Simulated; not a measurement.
# The (100) face of CsCl-type SrCd (6-atom slab): surface electronic structure, part 5 of 5

How far below the vacuum do the levels of the (100) face of CsCl-type SrCd (6-atom slab) lie, and where along the normal do they sit?

DFT, PBEsol, plane-wave PAW, default files, scalar-relativistic (the session's first sound run).

So far, work function, upper face (eV): step 2 (relaxation, PBEsol) 3.73; step 3 (layer-resolved bands, DOS and potential, PBEsol) 3.74; step 4 (with spin–orbit coupling, PBEsol spin-orbit) 3.75; step 5 (core levels by total-energy differences, PBEsol) 3.76; step 6 (before relaxation, PBEsol) 3.70.

### 7. Maps in the surface zone

Analysers record intensity over the zone at fixed energy, so the same weights are taken on a square grid of wave vectors.

File input.yaml:

```yaml
crystal:
  lattice:
    - [4.003, 0.0, 0.0]
    - [0.0, 4.003, 0.0]
    - [0.0, 0.0, 23.0075]
  atoms:
    - { symbol: Cd, position: [1.0, 1.0, 0.7125519514] }
    - { symbol: Sr, position: [0.5, 0.5, 0.6297384911] }
    - { symbol: Cd, position: [1.0, 1.0, 0.5427623392] }
    - { symbol: Sr, position: [0.5, 0.5, 0.456503314] }
    - { symbol: Cd, position: [1.0, 1.0, 0.369509942] }
    - { symbol: Sr, position: [0.5, 0.5, 0.282516571] }
kpoints:
  mp_grid: { grid: [10, 10, 1] }
scf:
  occupations: { method: fermi_dirac, width: 0.05 }
  n_extra_bands: 13
hamiltonian:
  xc: pbesol
  pseudopotentials: { kind: paw }
output:
  forces: true
  write_potential: true
  volumetric_format: []
  eigenstates:
    kpoints:
      - [0.3801044, 0.3801044, 0.0]
      - [0.4420939, 0.3801044, 0.0]
      - [-0.4959165, 0.3801044, 0.0]
      - [-0.4339269, 0.3801044, 0.0]
      - [-0.3719374, 0.3801044, 0.0]
      - [-0.3099478, 0.3801044, 0.0]
      # [... 58 more points ...]
      - [0.0, -0.0619896, 0.0]
      - [0.0, 0.0, 0.0]
    e_range: [-3.0, 1.5]
    unfold:
      supercell_matrix: [[1, 0, 0], [0, 1, 0], [0, 0, 1]]
      layers:
        axis: 3
        edges: [0.10866, 0.413007, 0.413107, 0.58615, 0.58625, 0.886408]
efield:
  axis: 3
  dipole_correction: true
```

The run is started by

```sh
dft run input.yaml --threads 4 --pin off --max-ram 8192MiB --backend cpu --events-out ev --progress --plain --runs-dir out
```

Numbers of over 12 decimals in the logs are rounded to 6 here.

What it wrote:

```text
[...]
Crystal: 6 atoms, lattice volume = 368.672 Å³
Basis set: ecut = 420 eV, 7181 PW (Γ), exchange–correlation on 54×54×320 points (8 copies of the dense FFT grid, shifted against one another)
Bands: 58, of which v1, the nominal top of the filled ones, is band 45 counted from 1 (44 counted from 0)
Symmetry: 8 space group operations
[...]
k-points: 21 of 100
[...]
SCF iter   1: F=—  HF=-35029.290645 eV  |F-HF|=—  |Δ(HF+E_count)|=         —  Δρ=2.23e-3  dr2=1.19e-1  ethr=1.77e-3  p=-0.093 e·Å  D=-4.57e-2 V/Å  ΔV_dip=1.05 eV  dr2_dipole=2.50e-3  V_vac-E_F(+/−)=3.83/2.79 eV  ⟨swp⟩=11.1  Hψ=6190  notcnv=0  defer=19
[...]
SCF iter   9: F=-35029.287796 eV  HF=-35029.287796 eV  |F-HF|=7.35e-8  |Δ(HF+E_count)|=   3.52e-8  Δρ=2.42e-6  dr2=4.75e-8  ethr=1.11e-10  p=-0.085 e·Å  D=-4.15e-2 V/Å  ΔV_dip=0.95 eV  dr2_dipole=2.98e-8  V_vac-E_F(+/−)=3.74/2.78 eV  ⟨swp⟩=19.9  Hψ=10024  notcnv=0
[...]
SCF 1 converged in 9 iterations: F = -35029.287796 eV  dr2 = 4.75e-8
[...]
SCF converged after 9 iterations
Free energy (F): -35029.287796 eV
[...]
Internal energy: -35029.250232 eV  (E = F + TS)
E sigma→0 (E₀):  -35029.269014 eV
Entropy (-TS):   -0.037564 eV (-6.261 meV/atom)
Fermi energy:    3.324117 eV
Dipole field:    D = -0.041310 V/Å  (p = -0.084165 e·Å, saw-weighted, corrected)
Work function:   Φ+ = 3.7375 eV   Φ− = 2.7853 eV (in doubt: plateau slope 1.6e-2 eV/Å)
[...]
--- Forces (eV/Å), atoms counted from 1 ---
  atom   1  Cd     0.00000000     0.00000000     0.00140325
  atom   2  Sr     0.00000000     0.00000000    -0.03270856
  atom   3  Cd     0.00000000     0.00000000    -0.03385511
  atom   4  Sr     0.00000000     0.00000000     0.00314380
  atom   5  Cd    -0.00000000     0.00000000    -0.13154447
  atom   6  Sr     0.00000000     0.00000000     0.19365446
  max |Σ_I F_I| component: 9.34e-5 eV/Å
--- Band table (eV; the first three rows and the last of 21) ---
  k-point 0: bands = [... 41 lower, -0.6683, 1.2164, 2.5174, 3.6683, 4.3602, 4.4495, 4.6268, 4.9156, ... 9 higher]
  k-point 1: bands = [... 41 lower, -0.6007, 1.3333, 2.5953, 3.7276, 4.3732, 4.4297, 4.5523, 4.9047, ... 9 higher]
  k-point 2: bands = [... 41 lower, -0.4116, 1.6718, 2.7981, 3.7587, 3.9324, 4.1546, 4.5553, 4.7011, ... 9 higher]
  k-point 20: bands = [... 41 lower, 1.9074, 2.6295, 2.6295, 2.9774, 2.9774, 3.3932, 3.6008, 3.6008, ... 9 higher]
```

Elapsed: 51 s, on 4 threads of Arm Neoverse V2, shared host; peak memory 1.2 GiB.

Numbers from this step:

- free energy: -35029.2878 eV
- energy at zero smearing: -35029.2690 eV
- smearing term TS: 0.03756 eV
- Fermi energy: 3.324 eV
- work function, upper face: 3.739 eV
- work function, lower face: 2.782 eV

A(k, E = +0.00 eV), top over kx and ky. Zero: Fermi level; centre [0, 0, 0]; axes [1, 0, 0], [0, 1, 0].

Ten even steps from '_' (0.09 eV⁻¹) to '@' (3.39 eV⁻¹):
```
::==@@--::++==--::......::--==++::--@@==::
==++++==++--::::--......--::::--++==++++==
@@++==++%%::..::..______..::..::%%++==++@@
--==++--====::::--::..::--::::====--++==--
::++%%==::++--::..........::--++::==%%++::
++--::==++::..::..______..::..::++==::--++
==::..::--..--......::......--..--::..::==
--::::::::::..______________..::::::::::--
::--..--......______________......--..--::
....__::..__..______________..__..::__....
....__....__::______________::__....__....
....__::..__..______________..__..::__....
::--..--......______________......--..--::
--::::::::::..______________..::::::::::--
==::..::--..--......::......--..--::..::==
++--::==++::..::..______..::..::++==::--++
::++%%==::++--::..........::--++::==%%++::
--==++--====::::--::..::--::::====--++==--
@@++==++%%::..::..______..::..::%%++==++@@
==++++==++--::::--......--::::--++==++++==
::==@@--::++==--::......::--==++::--@@==::
```
Columns: kx (Å⁻¹) from -0.973 to 0.973; rows upwards: ky (Å⁻¹) from -0.973 to 0.973.

A(k, E = -0.50 eV), top over kx and ky. Zero: Fermi level; centre [0, 0, 0]; axes [1, 0, 0], [0, 1, 0].

Values in eV⁻¹, 12 rows by 16 columns, each cell a mean:
```
0.76 0.71 0.75 0.71 0.62 0.50 0.65 0.78 0.78 0.65 0.50 0.62 0.71 0.75 0.71 0.76
0.69 0.73 0.79 0.59 0.43 0.38 0.45 0.61 0.61 0.45 0.38 0.43 0.59 0.79 0.73 0.69
0.75 0.65 0.69 0.72 0.64 0.55 0.75 0.76 0.76 0.75 0.55 0.64 0.72 0.69 0.65 0.75
0.71 0.42 0.41 0.73 0.34 0.26 0.39 0.72 0.72 0.39 0.26 0.35 0.73 0.41 0.42 0.71
0.58 0.39 0.36 0.72 0.37 0.38 0.84 0.82 0.82 0.84 0.38 0.37 0.72 0.36 0.39 0.58
0.84 0.57 0.56 0.84 0.67 0.95 0.49 0.21 0.21 0.49 0.95 0.67 0.84 0.56 0.57 0.84
0.84 0.57 0.56 0.84 0.67 0.95 0.49 0.21 0.21 0.49 0.95 0.67 0.84 0.56 0.57 0.84
0.58 0.39 0.36 0.72 0.37 0.38 0.84 0.82 0.82 0.84 0.38 0.37 0.72 0.36 0.39 0.58
0.71 0.42 0.41 0.73 0.34 0.26 0.39 0.72 0.72 0.39 0.26 0.35 0.73 0.41 0.42 0.71
0.75 0.65 0.69 0.72 0.64 0.55 0.75 0.76 0.76 0.75 0.55 0.64 0.72 0.69 0.65 0.75
0.69 0.73 0.79 0.59 0.43 0.38 0.45 0.61 0.61 0.45 0.38 0.43 0.59 0.79 0.73 0.69
0.76 0.71 0.75 0.71 0.62 0.50 0.65 0.78 0.78 0.65 0.50 0.62 0.71 0.75 0.71 0.76
```
Columns: kx (Å⁻¹) from -0.973 to 0.973; rows upwards: ky (Å⁻¹) from -0.973 to 0.973.

Levels are drawn here with a half width of 0.1 eV, so heights of A(k,E) don't compare between steps with other widths.

In the map at +0.00 eV the intensity peaks 1.25 Å⁻¹ from the map's centre (the map runs past the first zone), and 40 % of the points pass 30 % of that peak; the grid step of 0.10 Å⁻¹ is coarse against sharp contours.

### 8. What came out

```json
{
 "work function": "3.74 eV (other face 2.78 eV)",
 "Cd 4d centre of the filled part above −10 eV, from the plotted curve, layer 1": "-8.69 eV",
 "Cd 4d centre of the filled part above −10 eV, from the plotted curve, layer 3": "-8.49 eV",
 "Cd core shifts among the listed atoms, from the last listed one": "+0.00 to +0.37 eV",
 "Sr core shifts among the listed atoms, from the last listed one": "-0.73 to +0.00 eV"
}
```

The Fermi level of the (100) face of CsCl-type SrCd (6-atom slab) lies 3.74 eV (other face 2.78 eV) below the vacuum. No level with weight over 0.3 between −3.0 and 3.0 eV at the labelled points has over 60 % of its weight in the top region and under 6 % in the middle, the test used here for a surface state; levels near these limits can still be surface states of a thicker slab. Core shifts: Cd +0.00 to +0.37 eV; Sr -0.73 to +0.00 eV. Among the sites run, the most bound Cd 3d level is that of Cd1 (layer 1), bonded to 4 Sr; the least bound, 0.37 eV shallower, that of Cd17 (other layers), bonded to 8 Sr. Among the sites run, the most bound Sr 3d level is that of Sr21 (other layers), bonded to 5 Sr and 4 Cd; the least bound, 0.73 eV shallower, that of Sr13 (middle), bonded to 8 Cd and 6 Sr. At 21.2 eV the valence spectrum has its highest listed peak within 10.8 eV at 8.6 eV (Cd 4d). At 1486.7 eV the valence spectrum has its highest listed peak within 13 eV at 8.6 eV (Cd 4d). The shell named is the one with most of the intensity, cross sections included, not always the one with most states there. The Cd 4d share drops to 27 % at 150 eV: its radial node makes the dipole matrix element pass through a Cooper minimum near there. In the main run, from 1486.7 eV towards hard X-rays the Cd 5s share grows by 10 points, as its cross section falls more slowly with photon energy than those of the shells it gains on. With spin-orbit coupling on, the work function stays within 0.02 eV. With the starting positions, the work function moves from 3.74 to 3.70 eV. Semilocal functionals put filled localised shells such as Cd 4d too near the top of the filled states. Small or evenly spaced maxima in the DOS and spectra can be ripples of the k-mesh or the slab's few quantum-well levels. The slab's own atoms span 9.9 Å, so bulk bands appear as a few quantum-well levels, and states of the two faces can mix. The program warns of density or levels in the vacuum in some of these runs, so vacuum levels and energy differences can be a little off.

[Logs are printed without paths, hosts, clocks, repeated set-up lines and the standing remarks that a program may print on its own settings, such as how far it seeks lower states.]

[Hosts, paths, dates, database ids (printed as entryN), source tags and the programs' standing remarks are cut or masked in the printed files.]

[Maps of the electrostatic potential energy from the program leave out the sawtooth potential of an applied field or a dipole correction, so their vacuum need not be flat; work functions include it.]
